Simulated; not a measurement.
# Magnetic state of RbVF3 from several starts

Does RbVF3 prefer parallel or opposed moments?

Main program and level: unnamed code; PBEsol with U = 3.2 eV on V d; plane-wave spin-polarised DFT, collinear, PAW, self-consistent single point; PAW set soft_1.

### Step 1. The starting structure

Symmetry: Pm-3m, No. 221, cubic system. Conventional cell: a = 4.182 Å, b = 4.182 Å, c = 4.182 Å, α = 90.00°, β = 90.00°, γ = 90.00°. Nearest to Rb lie 12 F at 2.96 Å. Nearest to V lie 6 F at 2.09 Å. F has 2 V at 2.09 Å and 4 Rb at 2.96 Å nearest. Farther neighbours and most contacts between anions are not listed.

Coordinates:

```cif
data_structure
_symmetry_space_group_name_H-M 'P 1'
_symmetry_Int_Tables_number 1
_cell_length_a 4.1820
_cell_length_b 4.1820
_cell_length_c 4.1820
_cell_angle_alpha 90.000
_cell_angle_beta 90.000
_cell_angle_gamma 90.000
_cell_volume 73.14
loop_
_atom_site_label
_atom_site_type_symbol
_atom_site_fract_x
_atom_site_fract_y
_atom_site_fract_z
_atom_site_occupancy
Rb1 Rb 0.00000 0.00000 0.00000 1
V2 V 0.50000 0.50000 0.50000 1
F3 F 0.50000 0.50000 0.00000 1
F4 F 0.00000 0.50000 0.50000 1
F5 F 0.50000 0.00000 0.50000 1
```

### Step 2. Run 1 (ferro +)

The density is converged from the given moments; the state reached depends on that start.

All moments start parallel, the simplest order.

Contents of input.yaml:

```yaml
crystal:
  lattice:
    - [4.182, 0.0, 0.0]
    - [0.0, 4.182, 0.0]
    - [0.0, 0.0, 4.182]
  atoms:
    - { symbol: Rb, position: [0.0, 0.0, 0.0] }
    - { symbol: V, position: [0.5, 0.5, 0.5], spin: 2.0 }
    - { symbol: F, position: [0.5, 0.5, 0.0] }
    - { symbol: F, position: [0.0, 0.5, 0.5] }
    - { symbol: F, position: [0.5, 0.0, 0.5] }
magnetization:
  spin_polarized: true
kpoints:
  mp_grid: { grid: [8, 8, 8] }
hamiltonian:
  xc: pbesol
  hubbard:
    sites: [{ species: V, l: d, u_eff: 3.2 }]
    projectors: ortho-atomic
  pseudopotentials: { kind: paw, paw: { folder: soft_1 }, xc_functional: pbe }
scf:
  occupations: { method: fermi_dirac, width: 0.05 }
checkpoint:
  write: ground.run
  compress: false
  write_wavefunctions: false
  write_every: 100000
```

Run with:

```sh
> dft run input.yaml --threads 4 --pin off --max-ram 8192MiB --backend cpu --events-out ev --progress --plain --runs-dir out
```

Numbers of over 12 decimals in the logs are rounded to 6 here.

The log of the run:

```text
Engine: dft, x86_64-unknown-linux-gnu
Pseudopotentials: kind: paw
Pseudopotential: Rb, paw, valence charge 9, recommended cutoff 420 eV (normal), soft_1/Rb.paw
Pseudopotential: V, paw, valence charge 13, recommended cutoff 420 eV (normal), soft_1/V.paw
Pseudopotential: F, paw, valence charge 7, recommended cutoff 420 eV (normal), soft_1/F.paw
Functional definition: PBEsol
  exchange = pbesol_x
  correlation = pbesol_c
Crystal: 5 atoms, lattice volume = 73.140 Å³
Basis set: ecut = 420 eV, 1365 PW (Γ)
Bands: 28, of which v1, the nominal top of the filled ones, is band 22 counted from 1 (21 counted from 0)
Symmetry: 48 space group operations
Space group: Pm-3m (ITA 221), of the structure as read, at distance tolerance 4.2e-5 Å
Magnetic group: BNS 221.92 (UNI 1594), of the structure as read, at distance tolerance 4.2e-5 Å
k-points: 35 of 512
Non-local potential: Rb, projectors of the file, l = 0: 3, l = 1: 2, l = 2: 2
Non-local potential: V, projectors of the file, l = 0: 3, l = 1: 2, l = 2: 3, l = 3: 1
Non-local potential: F, projectors of the file, l = 0: 2, l = 1: 2, l = 2: 1
PAW form: soft (Blöchl's): semilocal exchange-correlation on the pseudo side does not see the compensation charge
PAW frozen core: Rb, regenerated for the run's functional, and the local potential with it (the file was generated under x = pbe(κ = 0.804, μ = 0.219515), c = pbe(β = 0.066725))
PAW frozen core: V, regenerated for the run's functional, and the local potential with it (the file was generated under x = pbe(κ = 0.804, μ = 0.219515), c = pbe(β = 0.066725))
PAW frozen core: F, regenerated for the run's functional, and the local potential with it (the file was generated under x = pbe(κ = 0.804, μ = 0.219515), c = pbe(β = 0.066725))
PAW one-centre angular grid: Rb, 110 points (default); XC on 64 Gauss nodes
PAW one-centre angular grid: V, 590 points (default); XC on 64 Gauss nodes
PAW one-centre angular grid: F, 110 points (default); XC on 64 Gauss nodes
Initial density: superposition of atomic densities (chi_scale 0.1, normalization cell, long waves kept (reshape's long-wave potential 0.00 eV rms))
Starting moments: Σ|m| = 2 μB on 1 of 5 sites
Initial wavefunctions: pseudopotential atomic-orbital guess
Functional: x = pbesol(κ = 0.804, μ = 0.123457), c = pbesol(β = 0.046)
SCF iter   1: F=—  HF=-8515.116394 eV  |F-HF|=—  |Δ(HF+E_count)|=         —  Δρ=1.85e-1 (↑1.85e-1 ↓1.23e-1)  dr2=6.52e1  dr2_m=1.46e0  M=3.012 μB ∫|m|=3.392 μB  β_m=1.00  ethr=3.10e-3  ⟨swp⟩=6.3  Hψ=8165  notcnv=0
preconditioner: auto → Kerker (q_TF=auto, 2.497 Å⁻¹)  [metal: Δε(μ)=0.018 eV  Ē_g=11.298 eV  σ=0.050 eV  W_gap=0.09  n_scr=18 (ndim 8)  ℏωp=24.9 eV  f_vac=0.000  D(μ)=4.90/eV (n_scr^D=56)]
spin=Collinear: Kerker preconditioning applied to the charge; magnetization (m = ρ↑ − ρ↓) channel mixes plain (no charge-response kernel on spin).
SCF iter   2: F=—  HF=-8506.349704 eV  |F-HF|=—  |Δ(HF+E_count)|=    8.77e0  Δρ=3.82e-2 (↑3.82e-2 ↓2.42e-2)  dr2=2.36e0  dr2_m=1.76e-1  M=3.000 μB ∫|m|=3.149 μB  β_m=1.00  ethr=3.10e-3  ⟨swp⟩=3.8  Hψ=4986  notcnv=0  defer=94
preconditioner: auto → Resta (q_TF=auto, 2.497 Å⁻¹)  ε∞=4.3  [insulator: Δε(μ)=0.191 eV  Ē_g=13.735 eV  σ=0.050 eV  W_gap=0.73  n_scr=18 (ndim 8)  ℏωp=24.9 eV  f_vac=0.000  D(μ)=0.30/eV (n_scr^D=0)  ε∞_Penn≈4.3]
spin=Collinear: Resta preconditioning applied to the charge; magnetization (m = ρ↑ − ρ↓) channel mixes plain (no charge-response kernel on spin).
SCF iter   3: F=—  HF=-8506.809183 eV  |F-HF|=—  |Δ(HF+E_count)|=   4.59e-1  Δρ=2.24e-2 (↑2.24e-2 ↓1.62e-2)  dr2=9.86e-1  dr2_m=1.73e-2  M=3.000 μB ∫|m|=3.113 μB  β_m=1.00  ethr=3.10e-3  ⟨swp⟩=2.3  Hψ=2870  notcnv=0  defer=91
SCF iter   4: F=—  HF=-8506.921900 eV  |F-HF|=—  |Δ(HF+E_count)|=   1.13e-1  Δρ=7.68e-3 (↑7.68e-3 ↓5.54e-3)  dr2=6.79e-2  dr2_m=3.28e-3  M=3.000 μB ∫|m|=3.083 μB  β_m=0.30  ethr=2.29e-3  ⟨swp⟩=3.3  Hψ=4089  notcnv=0  defer=96
SCF iter   5: F=—  HF=-8507.140251 eV  |F-HF|=—  |Δ(HF+E_count)|=   2.18e-1  Δρ=4.35e-3 (↑4.35e-3 ↓2.97e-3)  dr2=2.18e-2  dr2_m=1.59e-3  M=3.000 μB ∫|m|=3.077 μB  β_m=0.30  ethr=1.58e-4  ⟨swp⟩=2.4  Hψ=3095  notcnv=0  defer=92
Mixer restart at iter 5: flushing history
spin-set hold released at iteration 5 (site moments contracting): the magnetisation degrees of freedom join the quasi-Newton model from the next iteration; the mixer history was flushed
SCF iter   6: F=—  HF=-8507.249730 eV  |F-HF|=—  |Δ(HF+E_count)|=   1.09e-1  Δρ=3.29e-3 (↑3.29e-3 ↓2.27e-3)  dr2=1.32e-2  dr2_m=9.47e-4  M=3.000 μB ∫|m|=3.072 μB  β_m=0.65  ethr=5.07e-5  ⟨swp⟩=1.6  Hψ=2131  notcnv=0  defer=92
SCF iter   7: F=—  HF=-8507.360586 eV  |F-HF|=—  |Δ(HF+E_count)|=   1.11e-1  Δρ=5.12e-4 (↑5.12e-4 ↓4.38e-4)  dr2=5.10e-4  dr2_m=5.94e-5  M=3.000 μB ∫|m|=3.057 μB  β_m=0.82  ethr=3.07e-5  ⟨swp⟩=2.5  Hψ=3596  notcnv=0  defer=98
SCF iter   8: F=—  HF=-8507.360860 eV  |F-HF|=—  |Δ(HF+E_count)|=   2.74e-4  Δρ=2.04e-4 (↑1.61e-4 ↓2.04e-4)  dr2=8.11e-5  dr2_m=4.92e-6  M=3.000 μB ∫|m|=3.056 μB  β_m=0.91  ethr=1.19e-6  ⟨swp⟩=2.0  Hψ=2929  notcnv=0  defer=104
SCF iter   9: F=—  HF=-8507.360917 eV  |F-HF|=—  |Δ(HF+E_count)|=   5.75e-5  Δρ=1.44e-4 (↑1.44e-4 ↓1.31e-4)  dr2=3.03e-5  dr2_m=1.76e-7  M=3.000 μB ∫|m|=3.055 μB  β_m=0.76  ethr=1.89e-7  ⟨swp⟩=2.0  Hψ=3100  notcnv=0  defer=104
SCF iter  10: F=—  HF=-8507.360911 eV  |F-HF|=—  |Δ(HF+E_count)|=   6.39e-6  Δρ=2.70e-5 (↑2.70e-5 ↓1.98e-5)  dr2=1.18e-6  dr2_m=5.66e-8  M=3.000 μB ∫|m|=3.055 μB  β_m=0.81  ethr=7.04e-8  ⟨swp⟩=2.0  Hψ=3002  notcnv=0  defer=104
iter 11 met the thresholds in force, and the SCF goes on: an eigenvalue changes by 0.58 meV, over its tolerance of 0.50 meV (output.eigenvalues, Limitations)
SCF iter  11: F=-8507.360911 eV  HF=-8507.360911 eV  |F-HF|=2.19e-8  |Δ(HF+E_count)|=   2.79e-7  Δρ=6.05e-6 (↑6.05e-6 ↓4.01e-6)  dr2=2.65e-8  dr2_m=7.68e-9  M=3.000 μB ∫|m|=3.055 μB  β_m=0.90  ethr=2.33e-10  ⟨swp⟩=6.9  Hψ=7901  notcnv=0
iter 12 met the thresholds in force, and the SCF goes on: an eigenvalue changes by 0.21 meV, over its tolerance of 0.07 meV (output.eigenvalues, Limitations)
SCF iter  12: F=-8507.360911 eV  HF=-8507.360911 eV  |F-HF|=4.99e-9  |Δ(HF+E_count)|=   3.45e-8  Δρ=2.49e-6 (↑2.49e-6 ↓2.09e-6)  dr2=6.04e-9  dr2_m=1.09e-9  M=3.000 μB ∫|m|=3.055 μB  β_m=1.00  ethr=6.15e-11  ⟨swp⟩=1.0  Hψ=5586  notcnv=0
Mixer restart at iter 12: flushing history
SCF iter  13: F=-8507.360911 eV  HF=-8507.360911 eV  |F-HF|=1.00e-8  |Δ(HF+E_count)|=   3.15e-9  Δρ=3.00e-6 (↑3.00e-6 ↓1.55e-6)  dr2=9.31e-9  dr2_m=4.92e-10  M=3.000 μB ∫|m|=3.055 μB  ethr=1.40e-11  ⟨swp⟩=1.0  Hψ=5595  notcnv=0
SCF 1 converged in 13 iterations: F = -8507.360911 eV  dr2 = 9.31e-9
  greatest PAW one-centre occupation: 0.999 electrons in one spin orbital (limit 2), on the V atom at site 1 (counted from 0), in its partial waves of l = 0
SCF converged after 13 iterations
an eigenvalue changed by more than its tolerance at an iteration that met the thresholds in force, so the SCF went on 2 times, its first undamped step at iteration 12: the last check found none over its tolerance
Magnetization: 3.0000 μB (23.0000 up, 20.0000 down)
Absolute magnetization: 3.0586 μB (∫|ρ↑−ρ↓|, with the PAW one-centre terms)
Spin contamination: 0.0041 ħ² per cell (⟨S²⟩ above its minimum at these occupations)
Per-site moments (μB) at R_I (Å): [(0.00355171, 1.219812), (2.248899, 0.862538), (0.018749, 0.862538), (0.018749, 0.862538), (0.018749, 0.862538)]
Free energy (F): -8507.360911 eV
Harris-Foulkes:  -8507.360911 eV  (|F-HF|=1.00e-8)
Internal energy: -8507.360911 eV  (E = F + TS)
E sigma→0 (E₀):  -8507.360911 eV
Fermi energy:    9.134284 eV
--- Per-component energies (eV) ---
  E_band       = -368.008074
  E_kinetic    = 1070.475224
  E_local      = -3785.055899  (includes V_loc(G=0)·N_el)
  E_nonlocal   = 541.003259
  E_hartree    = 1426.240880
  E_xc         = -463.822882
  E_vxc        = -566.359841  (∫ρ·V_xc dr)
  E_hubbard    = 0.739523  (on-site DFT+U / exact-exchange correction)
  E_vhub       = -4.095721  (the Hubbard potential's part of the band-sum identity)
  E_paw        = -4270.915879  (= ΣΔE_a)
  E_vpaw       = -476.465706  (= ΣTr[D̂ρ^β])
  E_aug_tail   = 0.002325  (compensation charges beyond the density's cutoff)
  E_ewald      = -3026.428141
  E_core_change = 0.400679  (= ΣΔE_core)
  E_smearing   = -0.000000  (= −TS)
  E_closure    = -0.000000  (closes the sum)
  Σ components = -8507.360911   (vs F -8507.360911, Δ=0.00e0)
Occupation matrices written to <dir>
```

Run time: 5.5 s. Hardware: 4 threads of Intel Xeon Platinum 8488C (Sapphire Rapids), shared host; peak memory 0.5 GiB.

Reading the cycles: dr2 is the Hartree energy of the density residual (eV), the measure of convergence; HF is the Harris–Foulkes estimate of the energy, which meets the free energy F at convergence.

Site moment by atom:

| atom | site moment (μB) |
| --- | --- |
| Rb1 | 0.00 |
| V2 | 2.25 |
| F3 | 0.02 |
| F4 | 0.02 |
| F5 | 0.02 |

The run ends ferromagnetic, with moments up to 2.25 μB.

### Step 3. Order 2, typed as antiferro q=(1/2,1/2,1/2) +−

Wavevectors q are in fractions of the reciprocal vectors of the first cell as typed.

Now an order with opposed moments, at the same cutoff and smearing.

To compare like with like, the orbital state of the lowest run so far is carried over.

This order needs a doubled cell of 10 atoms.

Contents of input.yaml:

```yaml
crystal:
  lattice:
    - [8.364, 0.0, 0.0]
    - [4.182, 4.182, 0.0]
    - [4.182, 0.0, 4.182]
  atoms:
    - { symbol: Rb, position: [0.0, 0.0, 0.0] }
    - { symbol: Rb, position: [0.5, 0.0, 0.0] }
    - { symbol: V, position: [0.75, 0.5, 0.5], spin: 2.0 }
    - { symbol: V, position: [0.25, 0.5, 0.5], spin: -2.0 }
    - { symbol: F, position: [0.0, 0.5, 0.0] }
    - { symbol: F, position: [0.5, 0.5, 0.0] }
    - { symbol: F, position: [0.5, 0.5, 0.5] }
    - { symbol: F, position: [0.0, 0.5, 0.5] }
    - { symbol: F, position: [0.0, 0.0, 0.5] }
    - { symbol: F, position: [0.5, 0.0, 0.5] }
magnetization:
  spin_polarized: true
kpoints:
  mp_grid: { grid: [4, 8, 8] }
hamiltonian:
  xc: pbesol
  hubbard:
    occupation_matrices:
      a1_more:
        matrix:
          - [0.1065, 0.0, 0.0, 0.0, 0.0]
          - [0.0, 0.9966, 0.0, 0.0, 0.0]
          - [0.0, 0.0, 0.9966, 0.0, 0.0]
          - [0.0, 0.0, 0.0, 0.1065, 0.0]
          - [0.0, 0.0, 0.0, 0.0, 0.9966]
      a1_less:
        matrix:
          - [0.0892, 0.0, 0.0, 0.0, 0.0]
          - [0.0, 0.0343, 0.0, 0.0, 0.0]
          - [0.0, 0.0, 0.0343, 0.0, 0.0]
          - [0.0, 0.0, 0.0, 0.0892, 0.0]
          - [0.0, 0.0, 0.0, 0.0, 0.0343]
    sites:
      - { site: 2, l: d, u_eff: 3.2, starting_ns: [{ spin: up, occupation_matrix: a1_more }, { spin: down, occupation_matrix: a1_less }] }
      - { site: 3, l: d, u_eff: 3.2, starting_ns: [{ spin: up, occupation_matrix: a1_less }, { spin: down, occupation_matrix: a1_more }] }
    projectors: ortho-atomic
  pseudopotentials: { kind: paw, paw: { folder: soft_1 }, xc_functional: pbe }
scf:
  occupations: { method: fermi_dirac, width: 0.05 }
  lower_state_search: "off"
checkpoint:
  write: ground.run
  compress: false
  write_wavefunctions: false
  write_every: 100000
```

The log of the run:

```text
[...]
Crystal: 10 atoms, lattice volume = 146.279 Å³
Basis set: ecut = 420 eV, 2837 PW (Γ)
Bands: 55, of which v1, the nominal top of the filled ones, is band 43 counted from 1 (42 counted from 0)
Symmetry: 48 space group operations
[...]
k-points: 19 of 256
[...]
Starting moments: Σ|m| = 4 μB on 2 of 10 sites
Starting magnetic order: antiferromagnet; a translation exchanges its spin sublattices: spin-degenerate at every k-point
[...]
SCF iter   1: F=—  HF=-17031.316698 eV  |F-HF|=—  |Δ(HF+E_count)|=         —  Δρ=1.38e-1 (↑1.38e-1 ↓1.38e-1)  dr2=9.74e1  dr2_m=1.70e0  M=0.000 μB ∫|m|=5.752 μB  β_m=1.00  ethr=3.10e-3  ⟨swp⟩=6.1  Hψ=3883  notcnv=0  defer=2
[...]
SCF iter  11: F=-17014.788003 eV  HF=-17014.788003 eV  |F-HF|=2.78e-9  |Δ(HF+E_count)|=  8.00e-11  Δρ=1.44e-6 (↑1.44e-6 ↓1.44e-6)  dr2=2.29e-8  dr2_m=3.18e-11  M=0.000 μB ∫|m|=6.029 μB  ethr=1.16e-10  ⟨swp⟩=10.2  Hψ=3665  notcnv=0
SCF 1 converged in 11 iterations: F = -17014.788003 eV  dr2 = 2.29e-8
[...]
SCF converged after 11 iterations
Magnetization: 0.0000 μB (43.0000 up, 43.0000 down)
Absolute magnetization: 6.0206 μB (∫|ρ↑−ρ↓|, with the PAW one-centre terms)
[...]
Per-site moments (μB) at R_I (Å): [(-2.445507059766804e-16, 1.219812), (2.445507059766805e-16, 1.219812), (2.245983, 0.862537), (-2.245983, 0.862538), (3.9272201566941773e-17, 0.862538), (-3.927220156694174e-17, 0.862538), (-2.4521750327250286e-16, 0.862538), (2.1156173766181538e-16, 0.862537), (-2.2746811948780873e-17, 0.862538), (2.2746811948780697e-17, 0.862538)]
Free energy (F): -17014.788003 eV
[...]
Internal energy: -17014.788003 eV  (E = F + TS)
E sigma→0 (E₀):  -17014.788003 eV
Fermi energy:    9.028793 eV
[...]
--- Specified on-site occupations, and those of the state reported ---
  electrons in the specified blocks: 6.9682 specified, 6.9807 found
  site 3 (l=d) ↑: largest change of an orbital's occupation 0.0030; electrons 0.2813 specified, 0.2864 found; spectral distance 0.0058
  site 2 (l=d) ↓: largest change of an orbital's occupation 0.0030; electrons 0.2813 specified, 0.2864 found; spectral distance 0.0058
[...]
Occupation matrices written to <dir>
```

Wall time 2.6 s (4 threads); peak memory 0.73 GiB.

Site moment by atom:

| atom | site moment (μB) |
| --- | --- |
| Rb1 | 0.00 |
| Rb2 | 0.00 |
| V3 | 2.25 |
| V4 | -2.25 |
| F5 | 0.00 |
| F6 | 0.00 |
| F7 | 0.00 |
| F8 | 0.00 |
| F9 | 0.00 |
| F10 | 0.00 |

The run ends antiferromagnetic, with moments up to 2.25 μB, 6.62 meV an atom below the first run in free energy.

### Step 4. Start 3: antiferro q=(0,0,1/2) +−

The density is converged from the given moments; the state reached depends on that start.

The shells start from the occupation matrices of the lowest run so far, in the hope that the orders share one orbital state.

The cell is doubled to 10 atoms to hold this order.

This run holds the same structure in another cell (a 8.364 → 4.182 Å, b 5.914 → 4.182 Å, c 5.914 → 8.364 Å, α 60.0 → 90.0°, β 45.0 → 90.0°, γ 45.0 → 90.0°).

Contents of input.yaml:

```yaml
crystal:
  lattice:
    - [4.182, 0.0, 0.0]
    - [0.0, 4.182, 0.0]
    - [0.0, 0.0, 8.364]
  atoms:
    - { symbol: Rb, position: [0.0, 0.0, 0.0] }
    - { symbol: Rb, position: [0.0, 0.0, 0.5] }
    - { symbol: V, position: [0.5, 0.5, 0.25], spin: 2.0 }
    - { symbol: V, position: [0.5, 0.5, 0.75], spin: -2.0 }
    - { symbol: F, position: [0.5, 0.5, 0.0] }
    - { symbol: F, position: [0.5, 0.5, 0.5] }
    - { symbol: F, position: [0.0, 0.5, 0.25] }
    - { symbol: F, position: [0.0, 0.5, 0.75] }
    - { symbol: F, position: [0.5, 0.0, 0.25] }
    - { symbol: F, position: [0.5, 0.0, 0.75] }
magnetization:
  spin_polarized: true
kpoints:
  mp_grid: { grid: [8, 8, 4] }
hamiltonian:
  xc: pbesol
  hubbard:
    occupation_matrices:
      a1_more:
        matrix:
          - [0.1088, 0.0, 0.0, 0.0, 0.0]
          - [0.0, 0.9954, 0.0, 0.0, 0.0]
          - [0.0, 0.0, 0.9954, 0.0, 0.0]
          - [0.0, 0.0, 0.0, 0.1088, 0.0]
          - [0.0, 0.0, 0.0, 0.0, 0.9954]
      a1_less:
        matrix:
          - [0.0873, 0.0, 0.0, 0.0, 0.0]
          - [0.0, 0.0373, 0.0, 0.0, 0.0]
          - [0.0, 0.0, 0.0373, 0.0, 0.0]
          - [0.0, 0.0, 0.0, 0.0873, 0.0]
          - [0.0, 0.0, 0.0, 0.0, 0.0373]
    sites:
      - { site: 2, l: d, u_eff: 3.2, starting_ns: [{ spin: up, occupation_matrix: a1_more }, { spin: down, occupation_matrix: a1_less }] }
      - { site: 3, l: d, u_eff: 3.2, starting_ns: [{ spin: up, occupation_matrix: a1_less }, { spin: down, occupation_matrix: a1_more }] }
    projectors: ortho-atomic
  pseudopotentials: { kind: paw, paw: { folder: soft_1 }, xc_functional: pbe }
scf:
  occupations: { method: fermi_dirac, width: 0.05 }
  lower_state_search: "off"
checkpoint:
  write: ground.run
  compress: false
  write_wavefunctions: false
  write_every: 100000
```

The log of the run:

```text
[...]
Crystal: 10 atoms, lattice volume = 146.279 Å³
Basis set: ecut = 420 eV, 2787 PW (Γ)
Bands: 55, of which v1, the nominal top of the filled ones, is band 43 counted from 1 (42 counted from 0)
Symmetry: 16 space group operations
[...]
k-points: 45 of 256
[...]
Starting moments: Σ|m| = 4 μB on 2 of 10 sites
[...]
Free energy (F): -17014.743630 eV
[...]
Internal energy: -17014.743630 eV  (E = F + TS)
E sigma→0 (E₀):  -17014.743630 eV
Fermi energy:    9.189905 eV
[...]
--- Specified on-site occupations, and those of the state reported ---
  electrons in the specified blocks: 6.9806 specified, 6.9725 found
[...]
Occupation matrices written to <dir>
[key lines of the parts left out:]
SCF converged after 11 iterations
Magnetization: 0.0000 μB (43.0000 up, 43.0000 down)
```

The job ended after 5.2 s (4 threads; peak memory 0.93 GiB; 19 s of CPU time).

Site moment by atom:

| atom | site moment (μB) |
| --- | --- |
| Rb1 | 0.00 |
| Rb2 | 0.00 |
| V3 | 2.25 |
| V4 | -2.25 |
| F5 | 0.00 |
| F6 | 0.00 |
| F7 | 0.02 |
| F8 | -0.02 |
| F9 | 0.02 |
| F10 | -0.02 |

The run ends antiferromagnetic, with moments up to 2.25 μB, 2.18 meV an atom below the first run in free energy.

(Continued in part 2 of 2.)

[Logs and program files are shortened in this print: banners, set-up blocks, solver, clock and traceback lines can be left out without a mark of their own.]

[Logs are printed without paths, hosts, clocks, repeated set-up lines and the standing remarks that a program may print on its own settings, such as how far it seeks lower states.]

[Hosts, paths, dates, database ids (printed as entryN), source tags and the programs' standing remarks are cut or masked in the printed files.]

[Where a cell is said to come from a database of computed structures, the database is the Materials Project.]
